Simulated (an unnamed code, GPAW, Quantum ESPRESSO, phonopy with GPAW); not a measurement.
# GaAs (F-43m): phonons from several programs, part 2 of 2

How far do programs and bases agree on the phonons of GaAs (F-43m)?

unnamed code; DFT LDA, scalar-relativistic, plane waves, PAW (first level; the others are named where they enter).

So far, highest frequency (cm⁻¹): step 5 (reference phonons by linear response, LDA) 269; step 8 (force constants by phonopy, GPAW LDA (own cell)) 274.

**10. Relaxing the cell, Quantum ESPRESSO LDA**

A level has its own equilibrium cell, which is sought here; levels that aren't relaxed below take the first one's cell. Plane waves with JTH PAW potentials: the basis doesn't move with the atoms and converges with the cutoff.

This step: DFT LDA, scalar-relativistic, plane waves, JTH PAW pseudopotentials (Quantum ESPRESSO 7.5).

The input, relax.py:

```python
import os
import numpy as np
from ase.io import read, write
from ase.calculators.espresso import Espresso, EspressoProfile
from ase.constraints import FixSymmetry
from ase.optimize import BFGS
from ase.filters import FrechetCellFilter

def calculator(label):
    return Espresso(profile=EspressoProfile(command='mpirun -n 4 pw.x -nk 4', pseudo_dir=os.path.abspath('pseudo')), directory=label,
                    pseudopotentials={'Ga': 'Ga.upf', 'As': 'As.upf'}, kpts=(12, 12, 12),
                    input_data=dict(ecutwfc=68.0, ecutrho=340.0, occupations='smearing', smearing='gaussian', degauss=0.002, conv_thr=1e-10,
                                    mixing_beta=0.7, electron_maxstep=200, tprnfor=True, tstress=True))

atoms = read('POSCAR')
atoms.set_constraint(FixSymmetry(atoms, symprec=1e-3))
atoms.calc = calculator('relax')
opt = BFGS(FrechetCellFilter(atoms), trajectory='relax.traj')
if not opt.run(fmax=0.002, steps=80):
    raise RuntimeError('relaxation not converged')
print('cell', atoms.cell.cellpar().round(4), 'volume per atom', round(atoms.get_volume() / len(atoms), 4))
```

The input, POSCAR:

```
Ga As
 1.0000000000000000
    -2.8015501384864443    0.0000000000000000    2.8015501384864443
    -0.0000000000000000    2.8015501384864443    2.8015501384864443
    -2.8015501384864443    2.8015501384864443    0.0000000000000000
 Ga  As 
   1   1
Direct
 -0.0000000000000000  0.0000000000000000  0.0000000000000000
  0.2500000000000000  0.2500000000000000  0.2499999999999999
```

Started as:

```
python relax.py
```

Little changed from the start: no atom moved by 0.005 Å and no cell edge by 0.1 %.

Numbers from this step:

- volume per atom: 21.98 Å³

Its volume is that of the first level within 0.05 %. The cutoff is raised for this step, since the stress converges more slowly than the forces and a low one would shrink the cell.

**11. Displaced cells, Quantum ESPRESSO LDA (own cell)**

The input, forces.py:

```python
import os
import numpy as np
from ase.io import read, write
from ase.calculators.espresso import Espresso, EspressoProfile
from glob import glob

def calculator(label):
    return Espresso(profile=EspressoProfile(command='mpirun -n 4 pw.x -nk 4', pseudo_dir=os.path.abspath('pseudo')), directory=label,
                    pseudopotentials={'Ga': 'Ga.upf', 'As': 'As.upf'}, kpts=(6, 6, 6),
                    input_data=dict(ecutwfc=50.0, ecutrho=250.0, occupations='smearing', smearing='gaussian', degauss=0.002, conv_thr=1e-10,
                                    mixing_beta=0.7, electron_maxstep=200, tprnfor=True, tstress=False))

forces = []
for name in sorted(glob('POSCAR-*')):
    atoms = read(name, format='vasp')
    atoms.calc = calculator(name.replace('POSCAR', 'disp'))
    forces.append(atoms.get_forces())
    print(name, 'energy', round(atoms.get_potential_energy(), 6), 'eV  largest force', round(float(abs(forces[-1]).max()), 5), 'eV/A', flush=True)
np.save('forces.npy', np.array(forces))
```

The input, POSCAR:

```
Ga As
 1.0000000000000000
    -2.8012821000000003    0.0000000000000000    2.8012820999999999
     0.0000000000000000    2.8012821000000003    2.8012820999999990
    -2.8012820999999999    2.8012821000000017    0.0000000000000000
 Ga  As 
   1   1
Direct
 -0.0000000000000000  0.0000000000000000 -0.0000000000000000
  0.2500000000000000  0.2500000000000000  0.2499999999999999
```

The input, displace.py:

```python
import phonopy
from phonopy.interface.calculator import read_crystal_structure, write_supercells_with_displacements

cell, info = read_crystal_structure('POSCAR', interface_mode='vasp')
ph = phonopy.Phonopy(cell, supercell_matrix=[2, 2, 2], primitive_matrix='P')
ph.generate_displacements(distance=0.01)
write_supercells_with_displacements('vasp', ph.supercell, ph.supercells_with_displacements)
ph.save('phonopy_disp.yaml')
print(len(ph.supercells_with_displacements), 'displaced supercells of', len(ph.supercell), 'atoms')
```

Started as:

```
python displace.py
python forces.py
```

The run was cut off at its time limit.

The time allotted to this level ran out, so this level gives no phonons.

**12. Displaced cells: too few iterations**

One setting is spoiled on purpose, to see what the program and the frequencies make of it.

Edit forces.py of step 11 so:

```diff
@@ -10,3 +10,3 @@
                     input_data=dict(ecutwfc=50.0, ecutrho=250.0, occupations='smearing', smearing='gaussian', degauss=0.002, conv_thr=1e-10,
-                                    mixing_beta=0.7, electron_maxstep=200, tprnfor=True, tstress=False))
+                                    mixing_beta=0.7, electron_maxstep=4, tprnfor=True, tstress=False))
```

The input, POSCAR:

```
Ga As
 1.0000000000000000
    -2.8015501384864443    0.0000000000000000    2.8015501384864443
    -0.0000000000000000    2.8015501384864443    2.8015501384864443
    -2.8015501384864443    2.8015501384864443    0.0000000000000000
 Ga  As 
   1   1
Direct
 -0.0000000000000000  0.0000000000000000  0.0000000000000000
  0.2500000000000000  0.2500000000000000  0.2499999999999999
```

displace.py is that of step 11.

Started as:

```
python displace.py
python forces.py
```

The run stopped without converging: “AssertionError: ((2, 0), 68)”.

The fault: too few iterations.

The loop was cut before its tolerance; more steps or better mixing are needed.

**13. All levels side by side**

Results are set side by side.

The reference's highest value is that of its solved modes. Ladder, by row:

```tsv
level	volume (Å³/atom)	highest (cm⁻¹)	mean of the real modes (cm⁻¹)	deepest imaginary point, path included (cm⁻¹; 0: none)	zero-point energy (eV/cell)	CPU time (s)	supercell
unnamed-code LDA	21.99	268.7	182.1	0	0.06772	583.9	2x2x2
GPAW LDA 400 (own cell)	22.33	274.1	184	0	0.06843	-	2x2x2
```

The highest mode spans 268.7 to 274.1 cm⁻¹ over the rows.

**14. Summary of results**

| Property | Result |
| --- | --- |
| space group after relaxation | F-43m |
| volume per atom | 22.0 Å³ |
| gap on the k-mesh | 0.487 eV |
| highest optical zone-centre mode (no LO-TO term) (first level) | 268.7 cm⁻¹ |
| lowest mode on the q mesh (acoustic ones at the zone centre apart) (first level) | 59.4 cm⁻¹ |
| zero-point energy per atom (first level) | 33.9 meV |
| heat capacity at 300 K (first level) | 23.1 J/(mol atoms K) |
| highest frequency, unnamed-code LDA | 268.7 cm⁻¹ |
| highest frequency, GPAW LDA 400 (own cell) | 274.1 cm⁻¹ |

What this shows: Each in its own relaxed cell, GPAW LDA 400 misses unnamed-code LDA by 1.4 % of its highest frequency (root mean square). With unnamed-code LDA, GaAs is stable on the wavevectors solved, and its spectrum reaches 269 cm⁻¹. Where modes are paired by rank, a crossing of modes can hide larger changes than these shares show. No phonons were obtained from Quantum ESPRESSO LDA. No LO-TO term was added to the displaced-cell results, so polar modes near Γ lack their splitting. These are harmonic frequencies at zero temperature: anharmonic shifts and linewidths and thermal expansion are left out. The q mesh stands for a supercell only 8.0 Å across, so branches between the solved wavevectors are rough.

Computed beside measured:

| quantity | measured | LDA | LDA, GPAW | LDA JTH, Quantum ESPRESSO |
| --- | --- | --- | --- | --- |
| lattice constant a (Å) | 5.653 | 5.603 (-0.9 %) | 5.632 (-0.4 %) | 5.603 (-0.9 %) |
| band gap (direct gap) (eV) | 1.412 | 0.49 (-0.92 eV) | - | - |

Measured values from pmc:9457441 (2022) and arxiv:0805.2212 (2008).

Verdict: The lattice constant a is off by -0.9 % at LDA: fair agreement. Of the levels listed, nearest comes LDA, GPAW (-0.4 %). The band gap is off by -0.92 eV: a clear miss. Local and semilocal functionals usually give gaps below the measured ones. Zero-point and thermal motion shift the measured gap. The grades are ours: good and fair within 0.7 and 1.5 % for the lattice constant a. For lattice constants the calculation has a static lattice, without zero-point motion or thermal expansion.

[Host names and launcher messages were left out of these logs when they were recorded.]

[Logs are printed without paths, hosts, clocks, repeated set-up lines and the standing remarks that a program may print on its own settings, such as how far it seeks lower states.]

[Hosts, paths, dates, database ids (printed as entryN), source tags and the programs' standing remarks are cut or masked in the printed files.]
